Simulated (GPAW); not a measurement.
The S K edge of atom 2 in TaS2 (R-3m), with 3 Ta at 2.45 Å (pyramidal, site symmetry 3m), was computed in 2 ways: excited-electron core hole (neutral cell) and no core hole. Program and functional: GPAW, LDA, without spin-orbit coupling, Gaussian full width 0.9 eV up to 4 eV, rising linearly to 3.5 eV at 25 eV; cells of 3 and 9 atoms (the run without a hole in the smaller).

Each run is counted from its own lowest empty level or Fermi level and scaled to a mean of 1 over its first 20 eV.

```csv
E (eV),run 1,run 2
-2.0,0.00,0.00
-1.5,0.00,0.00
-1.0,0.00,0.00
-0.5,0.07,0.10
0.0,0.38,0.52
0.5,0.93,0.95
1.0,1.22,1.10
1.5,1.19,0.97
2.0,0.94,0.76
2.5,0.65,0.68
3.0,0.60,1.08
3.5,1.07,1.75
4.0,1.61,1.49
4.5,1.33,0.95
5.0,0.93,0.85
5.5,0.72,0.86
6.0,0.78,1.06
6.5,1.07,1.16
7.0,1.21,0.99
7.5,1.09,0.91
8.0,0.97,1.09
8.5,1.02,1.28
9.0,1.15,1.35
9.5,1.26,1.39
10.0,1.32,1.39
10.5,1.34,1.33
11.0,1.36,1.24
11.5,1.35,1.13
12.0,1.29,1.02
12.5,1.17,0.90
13.0,1.02,0.79
13.5,0.89,0.71
14.0,0.78,0.68
14.5,0.71,0.69
15.0,0.71,0.75
15.5,0.75,0.82
16.0,0.81,0.88
16.5,0.87,0.91
17.0,0.90,0.91
17.5,0.89,0.88
18.0,0.86,0.86
18.5,0.84,0.86
19.0,0.84,0.87
19.5,0.85,0.89
20.0,0.87,0.91
20.5,0.88,0.92
21.0,0.90,0.93
21.5,0.91,0.94
22.0,0.91,0.94
22.5,0.90,0.92
23.0,0.89,0.88
23.5,0.86,0.83
24.0,0.82,0.78
24.5,0.77,0.73
25.0,0.72,0.69
25.5,0.67,0.67
26.0,0.65,0.67
26.5,0.63,0.68
27.0,0.63,0.71
27.5,0.64,0.74
28.0,0.66,0.77
28.5,0.67,0.80
29.0,0.69,0.83
29.5,0.71,0.86
30.0,0.73,0.89
30.5,0.75,0.92
31.0,0.77,0.96
31.5,0.80,1.00
32.0,0.83,1.04
```

The database entry behind the starting cell has ideal inner coordinates that were not refined, so it need not match the best structure at ambient conditions.

Q: Which run is which?

Run 1: no core hole (area from −2 to 6 eV 6.0, main maxima 1.1 eV (1.22), 4.1 eV (1.61), 7.0 eV (1.21) and 11.2 eV (1.36)). Run 2: excited-electron core hole (neutral cell) (area from −2 to 6 eV 6.3, main maxima 1.1 eV (1.10), 3.6 eV (1.79), 6.4 eV (1.17) and 9.8 eV (1.40)). With each curve scaled to its own mean, the area from −2 to 6 eV with the hole is 6.3 against 6.0, and the centre of weight from −1 to 20 eV moves by -0.1 eV (first and strongest maxima below 20 eV: 1.1 eV (1.22), 4.1 eV (1.61) and 11.2 eV (1.36) without the hole, 1.1 eV (1.10), 3.6 eV (1.79), 6.4 eV (1.17) and 9.8 eV (1.40) with it); the shape changes all the same, by 18 % r.m.s.

Run times and hardware (GPAW, LDA, TaS2, cutoff 430 eV), all on 4 MPI ranks of Intel Xeon 6975P-C (Granite Rapids), shared host:

| run | atoms | k-mesh | spectrum's k-mesh | empty bands | core hole | wall time |
| --- | --- | --- | --- | --- | --- | --- |
| SCF | 3 | 9×9×9 | – | – | – | 28 s |
| core-level spectrum | 3 | 12×12×12 | 9×9×9 | 43 | – | 3 min |
| core-level spectrum | 9 | 4×4×4 | 5×5×4 | 122 | XCH | 83 s |

[Banner, clock and machine lines of the logs are left out without a mark of their own.]

[Logs are printed without paths, hosts, clocks, repeated set-up lines and the standing remarks that a program may print on its own settings, such as how far it seeks lower states.]

[Hosts, paths, dates, database ids (printed as entryN), source tags and the programs' standing remarks are cut or masked in the printed files.]

[Lists of maxima count a maximum above −3 eV only where it reaches 4 % of the highest in the window and stands out from its surroundings by 2 % of it (1.5 % where it reaches 55 %); shoulders and weaker maxima are passed over, and of the rest the first, up to two pre-edge ones and the few strongest are named.]
